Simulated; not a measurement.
**Band gap of NaTaO3 (Pnma) from density functionals to GW**

Wanted: a ladder of band gaps for NaTaO3 (Pnma), from density functionals to G0W0.

Method: density functionals, hybrids and G0W0, plane waves, PAW.

In doubt: masses and optical values from hybrid runs of this build are listed as unsure (step 7), which bears on the screening that GW takes from such a start.

## Step 1: The structure

Symmetry: Pnma, No. 62, orthorhombic system. Conventional cell: a = 5.521 Å, b = 7.789 Å, c = 5.477 Å, α = 90.00°, β = 90.00°, γ = 90.00°. Nearest to Na lie 9 O at 2.42 to 2.94 Å. Nearest to Ta lie 6 O at 1.98 Å. Nearest to O lie 2 Ta at 1.98 Å and 3 Na at 2.42 to 2.94 Å. Nearest to O lie 2 Ta at 1.98 Å and 3 Na at 2.43 to 2.74 Å. Farther neighbours and most contacts between anions are not listed.

The cell and positions come from the Crystallography Open Database and are kept as given unless a step says otherwise. Spin-orbit coupling is left out unless a step names it. The default PAW set here is soft_2. Its files were made with PBE.

## Step 2: LDA on the 4×4×4 mesh

Levels along a band path and on the mesh show where this functional puts the band edges.

This step: DFT, LDA, plane waves, PAW.

input.yaml

```yaml
crystal:
  lattice:
    - [5.5212, 0.0, 0.0]
    - [0.0, 7.789, 0.0]
    - [0.0, 0.0, 5.4768]
  atoms:
    - { symbol: Na, position: [0.518, 0.25, 0.0023] }
    - { symbol: Na, position: [0.482, 0.75, 0.9977] }
    - { symbol: Na, position: [0.982, 0.75, 0.5023] }
    - { symbol: Na, position: [0.018, 0.25, 0.4977] }
    - { symbol: Ta, position: [0.0, 0.0, 0.0] }
    - { symbol: Ta, position: [0.0, 0.5, 0.0] }
    - { symbol: Ta, position: [0.5, 0.0, 0.5] }
    - { symbol: Ta, position: [0.5, 0.5, 0.5] }
    - { symbol: O, position: [0.9899, 0.25, 0.9384] }
    - { symbol: O, position: [0.0101, 0.75, 0.0616] }
    - { symbol: O, position: [0.5101, 0.75, 0.4384] }
    - { symbol: O, position: [0.4899, 0.25, 0.5616] }
    - { symbol: O, position: [0.2845, 0.031, 0.2143] }
    - { symbol: O, position: [0.7155, 0.531, 0.7857] }
    - { symbol: O, position: [0.2155, 0.969, 0.7143] }
    - { symbol: O, position: [0.7845, 0.469, 0.2857] }
    - { symbol: O, position: [0.7155, 0.969, 0.7857] }
    - { symbol: O, position: [0.2845, 0.469, 0.2143] }
    - { symbol: O, position: [0.7845, 0.031, 0.2857] }
    - { symbol: O, position: [0.2155, 0.531, 0.7143] }
kpoints:
  mp_grid: { grid: [4, 4, 4] }
  band_path:
    path:
      - [[0.0, 0.0, 0.0], [0.5, 0.0, 0.0], [0.5, 0.5, 0.0], [0.0, 0.5, 0.0], [0.0, 0.0, 0.0], [0.0, 0.0, 0.5], [0.5, 0.0, 0.5], [0.5, 0.5, 0.5], [0.0, 0.5, 0.5], [0.0, 0.0, 0.5]]
      - [[0.5, 0.0, 0.0], [0.5, 0.0, 0.5]]
      - [[0.0, 0.5, 0.0], [0.0, 0.5, 0.5]]
      - [[0.5, 0.5, 0.0], [0.5, 0.5, 0.5]]
    npoints: 10
hamiltonian:
  xc: lda
scf:
  occupations: { method: fermi_dirac, width: 0.02 }
  n_extra_bands: 10
output:
  eigenvalues: true
```

On the command line:

```bash
$ dft run input.yaml --threads 24 --pin off --max-ram 82944MiB --backend cuda --events-out ev --progress --plain --runs-dir out --devices 1 --max-vram 78GiB
```

Numbers of over 12 decimals in the logs are rounded to 6 here.

Log:

```text
scf.n_extra_bands = 10 over 80 filled bands (N_el = 160.0): the run solves 90 bands
GPUs: using 1 of 1 available (devices: 1).
Engine: dft, aarch64-unknown-linux-gnu
Pseudopotentials: kind: paw
Pseudopotential: Na, paw, valence charge 9, recommended cutoff 420 eV (normal), Na.paw
Pseudopotential: Ta, paw, valence charge 13, recommended cutoff 420 eV (normal), Ta.paw
Pseudopotential: O, paw, valence charge 6, recommended cutoff 420 eV (normal), O.paw
Functional definition: SPW92
  exchange = slater_x
  correlation = pw_c
device memory: the entry about to start is reckoned to put 6.0 GiB on a device that reports 182.5 GiB free (of which the cap on the GPU budget leaves the run 78.0 GiB)
GPU FFT provider: cuFFT
GPU libraries: cuBLAS 13.8.1, cuFFT 12.4.0, cuSOLVER 12.3.2
GPU matrix products: emulated (plane waves: as basis.precision tells), large ones in fixed point in workspaces of 1.00 GiB
Crystal: 20 atoms, lattice volume = 235.528 Å³
Basis set: ecut = 420 eV, 4555 PW (Γ)
Bands: 90, of which v1, the nominal top of the filled ones, is band 80 counted from 1 (79 counted from 0)
Symmetry: 8 space group operations
Space group: Pnma (ITA 62), of the structure as read, at distance tolerance 6.2e-5 Å
k-points: 27 of 64
Non-local potential: Na, projectors of the file, l = 0: 3, l = 1: 2, l = 2: 1
Non-local potential: Ta, projectors of the file, l = 0: 3, l = 1: 2, l = 2: 2, l = 3: 1
Non-local potential: O, projectors of the file, l = 0: 2, l = 1: 2, l = 2: 1
PAW form: soft (Blöchl's): semilocal exchange-correlation on the pseudo side does not see the compensation charge
PAW frozen core: Na, regenerated for the run's functional, and the local potential with it (the file was generated under x = pbe(κ = 0.804, μ = 0.219515), c = pbe(β = 0.066725))
PAW frozen core: Ta, regenerated for the run's functional, and the local potential with it (the file was generated under x = pbe(κ = 0.804, μ = 0.219515), c = pbe(β = 0.066725))
PAW frozen core: O, regenerated for the run's functional, and the local potential with it (the file was generated under x = pbe(κ = 0.804, μ = 0.219515), c = pbe(β = 0.066725))
PAW one-centre angular grid: Na, 110 points (default); XC on 64 Gauss nodes
PAW one-centre angular grid: Ta, 590 points (default); XC on 64 Gauss nodes
PAW one-centre angular grid: O, 110 points (default); XC on 64 Gauss nodes
Initial density: superposition of atomic densities (neutral atoms: chi_scale 0, normalization atom), corrected by the library's trained network
Initial wavefunctions: pseudopotential atomic-orbital guess
GPU buffer pool allocated for 86400 grid points (all kernels)
GPU transforms: local potential and band sums: pruned to the plane-wave sphere, on 40×54×40
Functional: x = slater, c = lda
SCF iter   1: F=—  HF=-51284.306428 eV  |F-HF|=—  |Δ(HF+E_count)|=         —  Δρ=2.08e-2  dr2=9.57e-1  ethr=1.77e-3  ⟨swp⟩=6.0  Hψ=9741  notcnv=0
preconditioner: auto → Resta (q_TF=auto, 2.558 Å⁻¹)  ε∞=4.9  [insulator: Δε(μ)=2.254 eV  Ē_g=13.348 eV  σ=0.020 eV  W_gap=1.00  n_scr=62 (ndim 8)  ℏωp=26.5 eV  f_vac=0.021  D(μ)=0.00/eV (n_scr^D=0)  ε∞_Penn≈4.9]
SCF iter   2: F=—  HF=-51284.082428 eV  |F-HF|=—  |Δ(HF+E_count)|=   2.24e-1  Δρ=6.49e-3  dr2=4.70e-2  ethr=5.98e-4  ⟨swp⟩=2.3  Hψ=4251  notcnv=0
SCF iter   3: F=—  HF=-51284.070470 eV  |F-HF|=—  |Δ(HF+E_count)|=   1.20e-2  Δρ=2.28e-3  dr2=7.10e-3  ethr=2.94e-5  ⟨swp⟩=2.1  Hψ=3908  notcnv=0
SCF iter   4: F=—  HF=-51284.067936 eV  |F-HF|=—  |Δ(HF+E_count)|=   2.53e-3  Δρ=5.11e-4  dr2=5.60e-4  ethr=4.44e-6  ⟨swp⟩=2.0  Hψ=3893  notcnv=0
SCF iter   5: F=—  HF=-51284.068381 eV  |F-HF|=—  |Δ(HF+E_count)|=   4.46e-4  Δρ=1.08e-4  dr2=3.80e-5  ethr=3.50e-7  ⟨swp⟩=2.5  Hψ=4534  notcnv=0
SCF iter   6: F=—  HF=-51284.068300 eV  |F-HF|=—  |Δ(HF+E_count)|=   8.17e-5  Δρ=5.52e-5  dr2=6.33e-6  ethr=2.38e-8  ⟨swp⟩=2.0  Hψ=3360  notcnv=0
SCF iter   7: F=—  HF=-51284.068298 eV  |F-HF|=—  |Δ(HF+E_count)|=   1.28e-6  Δρ=2.38e-5  dr2=1.17e-6  ethr=3.95e-9  ⟨swp⟩=2.0  Hψ=3726  notcnv=0
SCF iter   8: F=-51284.068298 eV  HF=-51284.068298 eV  |F-HF|=3.87e-8  |Δ(HF+E_count)|=   2.50e-7  Δρ=5.48e-6  dr2=6.55e-8  ethr=6.25e-11  ⟨swp⟩=2.6  Hψ=7105  notcnv=0
SCF 1 converged in 8 iterations: F = -51284.068298 eV  dr2 = 6.55e-8
[...]
device memory: the entry about to start is reckoned to put 23.8 GiB on a device that reports 182.4 GiB free (of which the cap on the GPU budget leaves the run 78.0 GiB)
NSCF: frozen V_eff on 124 k-points, pencils in batches of 32, up to order 396
SCF converged after 8 iterations
Free energy (F): -51284.068298 eV
Harris-Foulkes:  -51284.068298 eV  (|F-HF|=3.87e-8)
Internal energy: -51284.068298 eV  (E = F + TS)
E sigma→0 (E₀):  -51284.068298 eV
Fermi energy:    8.808134 eV
--- Per-component energies (eV) ---
  E_band       = -1602.102926
  E_kinetic    = 4030.230370
  E_local      = -11554.257884  (includes V_loc(G=0)·N_el)
  E_nonlocal   = 1144.877659
  E_hartree    = 3992.351232
  E_xc         = -1887.890179
  E_vxc        = -2130.896490  (∫ρ·V_xc dr)
  E_paw        = -35341.456006  (= ΣΔE_a)
  E_vpaw       = -1076.782217  (= ΣTr[D̂ρ^β])
  E_aug_tail   = 0.029808  (compensation charges beyond the density's cutoff)
  E_ewald      = -11670.715527
  E_core_change = 2.762229  (= ΣΔE_core)
  E_smearing   = -0.000000  (= −TS)
  E_closure    = 0.000000  (closes the sum)
  Σ components = -51284.068298   (vs F -51284.068298, Δ=0.00e0)
--- Band table (eV; the first three rows and the last of 27) ---
  k-point 0: bands = [... 76 lower, 7.3158, 7.3738, 7.4426, 7.5119, 10.1026, 10.1028, 10.1904, 10.2655, ... 6 higher]
  k-point 1: bands = [... 76 lower, 7.2866, 7.3283, 7.3639, 7.4688, 10.5679, 10.6127, 10.9265, 10.9945, ... 6 higher]
  k-point 2: bands = [... 76 lower, 7.0386, 7.0386, 7.1944, 7.1944, 11.5508, 11.5508, 11.5778, 11.5778, ... 6 higher]
  k-point 26: bands = [... 76 lower, 7.0919, 7.0919, 7.0919, 7.0919, 11.5557, 11.5557, 11.5557, 11.5557, ... 6 higher]
```

Run time: 2.3 s. Hardware: 1 × NVIDIA GB200 (shared by 2 runs) with 24 threads of Arm Neoverse V2, shared host; peak memory 1.1 GiB; 5.5 s of CPU time.

This step gave:

```
filled bands         : 80
gap                  : 2.591 eV
valence top at       : Γ
conduction bottom at : Γ
least direct gap     : 2.591 eV
```

Over mesh and path the gap is 2.591 eV, direct, at k = Γ.

## Step 3: LDA+SOC on the 4×4×4 mesh

This run has two-component orbitals with spin-orbit coupling.

This step: DFT, LDA with spin-orbit coupling, plane waves, PAW.

input.yaml, the sections that differ from step 2:

```yaml
kpoints:
  mp_grid: { grid: [4, 4, 4] }
  band_path:
    path:
      - [0.0, 0.0, 0.0]
      - [0.5, 0.0, 0.0]
      - [0.5, 0.5, 0.0]
      - [0.0, 0.5, 0.0]
      - [0.0, 0.0, 0.5]
      - [0.5, 0.0, 0.5]
      - [0.5, 0.5, 0.5]
      - [0.0, 0.5, 0.5]
    npoints: 1
scf:
  occupations: { method: fixed }
  n_extra_bands: 20
magnetization:
  noncollinear: true
  spin_orbit: true
# crystal, hamiltonian, output: as in step 2
```

Log:

```text
[...]
GPUs: using 1 of 1 available (devices: 1).
[...]
non-collinear run that drives no moment, with spin-orbit: no starting moment large enough to seed its density (crystal.atoms[].spin), no starting occupations that ask for one, no magnetisation constraint and no magnetic field, so the semilocal B_xc is pinned to zero
concurrent solve slots: 14 of 24 are kept, ahead of what memory takes: no pass of the eigensolver takes more rounds on 14
[...]
Crystal: 20 atoms, lattice volume = 235.528 Å³
Basis set: ecut = 420 eV, 4555 PW (Γ)
Bands: 180, of which v1, the nominal top of the filled ones, is band 160 counted from 1 (159 counted from 0)
Symmetry: 8 space group operations + 8 with time reversal
[...]
k-points: 27 of 64
Projection manifold: j_resolved (fully-relativistic pseudo-atomic orbitals)
[...]
SCF iter   1: F=—  HF=-51373.226337 eV  |F-HF|=—  |Δ(HF+E_count)|=         —  Δρ=6.62e-2  dr2=6.71e0  dr2_m=0.00e0 (ungated)  ethr=3.10e-3  |M|=0.00e0 ∫|m|=0.00e0 μB  |m|>n=0.0e0 m-floor=0.0e0 τ_xc=0.0e0  β_m=0.30  ⟨swp⟩=4.3  Hψ=10339  notcnv=0  defer=360
[...]
spin=Noncollinear: Resta preconditioning applied to the charge; magnetization (m_x, m_y, m_z) channels mix plain (no charge-response kernel on spin).
SCF iter   2: F=—  HF=-51371.849696 eV  |F-HF|=—  |Δ(HF+E_count)|=    1.38e0  Δρ=4.56e-2  dr2=3.15e0  dr2_m=0.00e0 (ungated)  ethr=3.10e-3  |M|=0.00e0 ∫|m|=0.00e0 μB  |m|>n=0.0e0 m-floor=0.0e0 τ_xc=0.0e0  β_m=0.57  ⟨swp⟩=2.0  Hψ=3213  notcnv=0  defer=350
[...]
SCF iter   4: F=—  HF=-51370.764329 eV  |F-HF|=—  |Δ(HF+E_count)|=   8.58e-2  Δρ=3.92e-3  dr2=3.59e-2  dr2_m=0.00e0 (ungated)  ethr=1.97e-4  |M|=0.00e0 ∫|m|=0.00e0 μB  |m|>n=0.0e0 m-floor=0.0e0 τ_xc=0.0e0  β_m=0.65  ⟨swp⟩=2.0  Hψ=3599  notcnv=0  defer=428
[...]
SCF 1 converged in 10 iterations: F = -51370.754362 eV  dr2 = 8.87e-8
[...]
SCF converged after 10 iterations
[...]
```

Run time: 3.1 s. Hardware: 1 × NVIDIA GB200 (shared by 2 runs) with 24 threads; peak memory 1.6 GiB; 21 s of CPU time.

This step gave:

* gap: 2.473 eV
* valence top at: Γ
* conduction bottom at: Γ
* least direct gap: 2.473 eV

Over mesh and listed points the gap is 2.473 eV, direct, at k = Γ. LDA+SOC against LDA: 2.473 − 2.591 = −0.118 eV, with the same mesh, set of files (read in its fully relativistic form for the spin-orbit run) and cutoff, and both edges at the same k points. The spin-orbit run sees mesh and listed points alone, so its gap is an upper bound: the coupling can move an edge off these points, and the change over the zone, its sign included where it is small, is not known.

## Step 4: HSE06 on the 4×2×4 mesh

HSE06 mixes in a quarter of exact exchange at short range.

This step: DFT, HSE06, plane waves, PAW.

Changes to input.yaml since step 3:

```diff
@@ -27,3 +27,3 @@
 kpoints:
-  mp_grid: { grid: [4, 4, 4] }
+  mp_grid: { grid: [4, 2, 4] }
   band_path:
@@ -40,9 +40,6 @@
 hamiltonian:
-  xc: lda
+  xc: hse06
 scf:
   occupations: { method: fixed }
-  n_extra_bands: 20
-magnetization:
-  noncollinear: true
-  spin_orbit: true
+  n_extra_bands: 10
 output:
```

Log:

```text
[...]
GPUs: using 1 of 1 available (devices: 1).
[...]
davidson cushion auto → on  (no smearing: the cushion is to keep the highest requested band from converging to the state above it; pin scf.eigensolver.cushion to override)
[...]
Crystal: 20 atoms, lattice volume = 235.528 Å³
Basis set: ecut = 420 eV, 4555 PW (Γ)
Bands: 90, of which v1, the nominal top of the filled ones, is band 80 counted from 1 (79 counted from 0)
[...]
Stability not checked: this state was not tested for a lower state beside it, because the functional holds exact exchange (a hybrid, or Hartree-Fock), whose exchange loop this test does not read (fock_operator; see scf.lower_state_search)
Free energy (F): -52507.946581 eV
Frozen-core exchange: fock
[...]
Internal energy: -52507.946581 eV  (E = F + TS)
E sigma→0 (E₀):  -52507.946581 eV
Fermi energy:    6.805863 eV
[...]
--- Band table (eV; the first three rows and the last of 18) ---
[...]
```

Wall time 16 s (1 × NVIDIA GB200 (shared by 2 runs) with 24 threads); peak memory 2.2 GiB.

This step gave:

```yaml
gap: 4.126 eV
valence_top_at: Γ
conduction_bottom_at: Γ
least_direct_gap: 4.126 eV
exact_exchange_fraction: 0.25
```

Over mesh and listed points the gap is 4.126 eV, direct, at k = Γ. HSE06 against LDA: 4.126 − 2.591 = +1.535 eV. The runs also differ in mesh (4×4×4 and 4×2×4), so how much of this comes from the functional alone is not known.

## Step 5: PBE0 on the 4×2×4 mesh

PBE0 mixes in a quarter of exact exchange at all distances.

This step: DFT, PBE0, plane waves, PAW.

Changes to input.yaml since step 4:

```diff
@@ -40,3 +40,3 @@
 hamiltonian:
-  xc: hse06
+  xc: pbe0
 scf:
```

Log:

```text
[...]
GPUs: using 1 of 1 available (devices: 1).
[...]
Crystal: 20 atoms, lattice volume = 235.528 Å³
Basis set: ecut = 420 eV, 4555 PW (Γ)
Bands: 90, of which v1, the nominal top of the filled ones, is band 80 counted from 1 (79 counted from 0)
Symmetry: 8 space group operations
[...]
k-points: 18 of 32
[...]
Frozen-core exchange: fock
[...]
hybrid outer 1: dexx = +1.026e-1 eV, tail = 2.65e-4 eV
[...]
SCF 3 converged in 4 iterations: F = -52500.065345 eV  dr2 = 7.17e-8
[...]
Free energy (F): -52500.065345 eV
Frozen-core exchange: fock
[...]
Internal energy: -52500.065345 eV  (E = F + TS)
E sigma→0 (E₀):  -52500.065345 eV
Fermi energy:    6.406438 eV
[...]
--- Band table (eV; the first three rows and the last of 18) ---
[...]
```

Run time: 16 s. Hardware: 1 × NVIDIA GB200 (shared by 2 runs) with 24 threads; peak memory 2.2 GiB.

This step gave:

```yaml
gap: 4.881 eV
valence_top_at: Γ
conduction_bottom_at: Γ
least_direct_gap: 4.881 eV
exact_exchange_fraction: 0.25
```

Over mesh and listed points the gap is 4.881 eV, direct, at k = Γ. PBE0 against HSE06: 4.881 − 4.126 = +0.755 eV, with the same mesh, files and cutoff, and both edges at the same k points.

## Step 6: G0W0@LDA, 2×2×2 mesh, 982 empty bands, screening to 150 eV

G0W0 replaces the xc potential by a self-energy built once from the orbitals of the start. Levels are corrected in the window of bands that the input names, at points of the mesh.

This step: G0W0 on LDA, plane waves, PAW.

Changes to input.yaml since step 5:

```diff
@@ -27,20 +27,12 @@
 kpoints:
-  mp_grid: { grid: [4, 2, 4] }
-  band_path:
-    path:
-      - [0.0, 0.0, 0.0]
-      - [0.5, 0.0, 0.0]
-      - [0.5, 0.5, 0.0]
-      - [0.0, 0.5, 0.0]
-      - [0.0, 0.0, 0.5]
-      - [0.5, 0.0, 0.5]
-      - [0.5, 0.5, 0.5]
-      - [0.0, 0.5, 0.5]
-    npoints: 1
+  mp_grid: { grid: [2, 2, 2] }
 hamiltonian:
-  xc: pbe0
+  xc: lda
 scf:
   occupations: { method: fixed }
-  n_extra_bands: 10
-output:
-  eigenvalues: true
+gw:
+  n_empty_bands: 982
+  ecut_chi: 150.0
+  qp_bands: [v4, c4]
+  qp_kpoints: band_edges
+  screening: { model: contour_deformation }
```

Log:

```text
GPUs: using 1 of 1 available (devices: 1).
[...]
Crystal: 20 atoms, lattice volume = 235.528 Å³
Basis set: ecut = 420 eV, 4555 PW (Γ)
Bands: 100, of which v1, the nominal top of the filled ones, is band 80 counted from 1 (79 counted from 0)
Symmetry: 8 space group operations
[...]
k-points: 8
[...]
1    82     11.5365   -14.5195    -4.7519   -20.3236  0.7671    12.6104    12.5887  root
     1    83     11.5655   -14.6885    -4.6886   -20.4261  0.7656    12.6359    12.6145  root
[...]
7    81     11.5375   -14.6029    -4.7433   -20.3941  0.7655    12.6077    12.5853  root
     7    82     11.5375   -14.6029    -4.7433   -20.3941  0.7655    12.6077    12.5853  root
     7    83     11.5375   -14.6029    -4.7433   -20.3941  0.7655    12.6077    12.5853  root
     7    84     11.5375   -14.6029    -4.7433   -20.3941  0.7655    12.6077    12.5853  root
[key lines of the parts left out:]
SCF converged after 8 iterations
```

Wall time 14 s (1 × NVIDIA GB200 (shared by 2 runs) with 24 threads); peak memory 3 GiB; 42 s of CPU time.

Numbers from this step:

```yaml
bands_summed: 1062
rpa_eps_infinity_on_this_mesh_eigenvalues: 5.620, 6.143, 6.425
plane_waves_in_the_screening_matrix: 999
g0w0_gap_over_the_corrected_points: 3.987 eV
k_of_the_valence_top: 0, 0, 0
k_of_the_conduction_bottom: 0, 0, 0
starting_gap_on_the_mesh: 2.554 eV
z_at_the_valence_top: 0.7251
z_at_the_conduction_bottom: 0.7880
least_direct_g0w0_gap_over_the_corrected_points: 3.987 eV
```

Over all 8 irreducible mesh points the G0W0 gap is 3.987 eV, direct, at k = Γ. The LDA gap of this run on the mesh is 2.554 eV. The two states that bound the G0W0 gap lie that far apart at the start, so the correction of the gap is 3.987 − 2.554 = +1.433 eV.

## Step 7: G0W0@HSE06, 2×2×2 mesh, 456 empty bands, screening to 90 eV

This step: G0W0 on HSE06, plane waves, PAW.

Changes to input.yaml since step 6:

```diff
@@ -29,3 +29,3 @@
 hamiltonian:
-  xc: lda
+  xc: hse06
 scf:
@@ -33,4 +33,4 @@
 gw:
-  n_empty_bands: 982
-  ecut_chi: 150.0
+  n_empty_bands: 456
+  ecut_chi: 90
   qp_bands: [v4, c4]
```

Log:

```text
exact exchange: scf.exx.singularity resolves to wigner_seitz, which cuts the screened interaction at the faces of the exchange supercell's Wigner-Seitz cell, so that each pair interacts once, at the shortest of its separations (the periodic images that this leaves out come, for a point-like exchange hole, to about 0.002 eV on a filled level). The cut falls within the interaction's reach, and what an exchange supercel [...]
GPUs: using 1 of 1 available (devices: 1).
[...]
Crystal: 20 atoms, lattice volume = 235.528 Å³
[...]
1    81     12.4240   -13.9520    -4.2519   -18.9780  0.8109    13.2043    13.1980  root
     1    82     12.4240   -13.9520    -4.2519   -18.9780  0.8109    13.2043    13.1980  root
     1    83     12.4449   -14.0869    -4.2018   -19.0752  0.8101    13.2380    13.2315  root
[...]
7    81     12.4216   -14.0226    -4.2467   -19.0476  0.8099    13.2064    13.1999  root
     7    82     12.4216   -14.0226    -4.2467   -19.0476  0.8099    13.2064    13.1999  root
     7    83     12.4216   -14.0226    -4.2467   -19.0476  0.8099    13.2064    13.1999  root
     7    84     12.4216   -14.0226    -4.2467   -19.0476  0.8099    13.2064    13.1999  root
```

Elapsed: 25 s, on 1 × NVIDIA GB200 (shared by 2 runs) with 24 threads; peak memory 2.4 GiB; 76 s of CPU time.

Numbers from this step:

| Quantity | Value |
| --- | --- |
| bands summed | 536 |
| RPA ε∞ on this mesh (eigenvalues) | 4.010, 4.193, 4.294 |
| plane waves in the screening matrix | 477 |
| G0W0 gap over the corrected points | 4.442 eV |
| k of the valence top | 0, 0, 0 |
| k of the conduction bottom | 0, 0, 0 |
| starting gap on the mesh | 4.105 eV |
| Z at the valence top | 0.7744 |
| Z at the conduction bottom | 0.8257 |
| least direct G0W0 gap over the corrected points | 4.442 eV |

Over all 8 irreducible mesh points the G0W0 gap is 4.442 eV, direct, at k = Γ. The HSE06 gap of this run on the mesh is 4.105 eV. The two states that bound the G0W0 gap lie that far apart at the start, so the correction of the gap is 4.442 − 4.105 = +0.337 eV. G0W0@HSE06 against G0W0@LDA with 536 bands (a further run, in the table below): 4.442 − 3.935 = +0.507 eV, with the same mesh, files and cutoffs, and both edges at the same k points.

(Continued in part 2 of 2.)

[Paths, hosts, dates, memory and timing lines, banners, echoed tables and standing remarks are left out of the program output.]

[Logs are printed without paths, hosts, clocks, repeated set-up lines and the standing remarks that a program may print on its own settings, such as how far it seeks lower states.]

[Runs of the session that timed out or met a known fault of the program may be left out.]

[Cells called generated may have been cut or substituted from an entry of the Crystallography Open Database or the Materials Project.]

[Hosts, paths, dates, database ids (printed as entryN), source tags and the programs' standing remarks are cut or masked in the printed files.]

[Where an RPA ε∞ is given, it is that of the G0W0 mesh and is not shown converged in it. Names of k-points follow the symmetry that the program found, which can be lower than the space group named. Band edges on a path are those of the sampled points; other points can move an edge, and change direct to indirect where valleys lie close.]

[Hybrid gaps are those of their k-mesh and are not shown converged in it.]
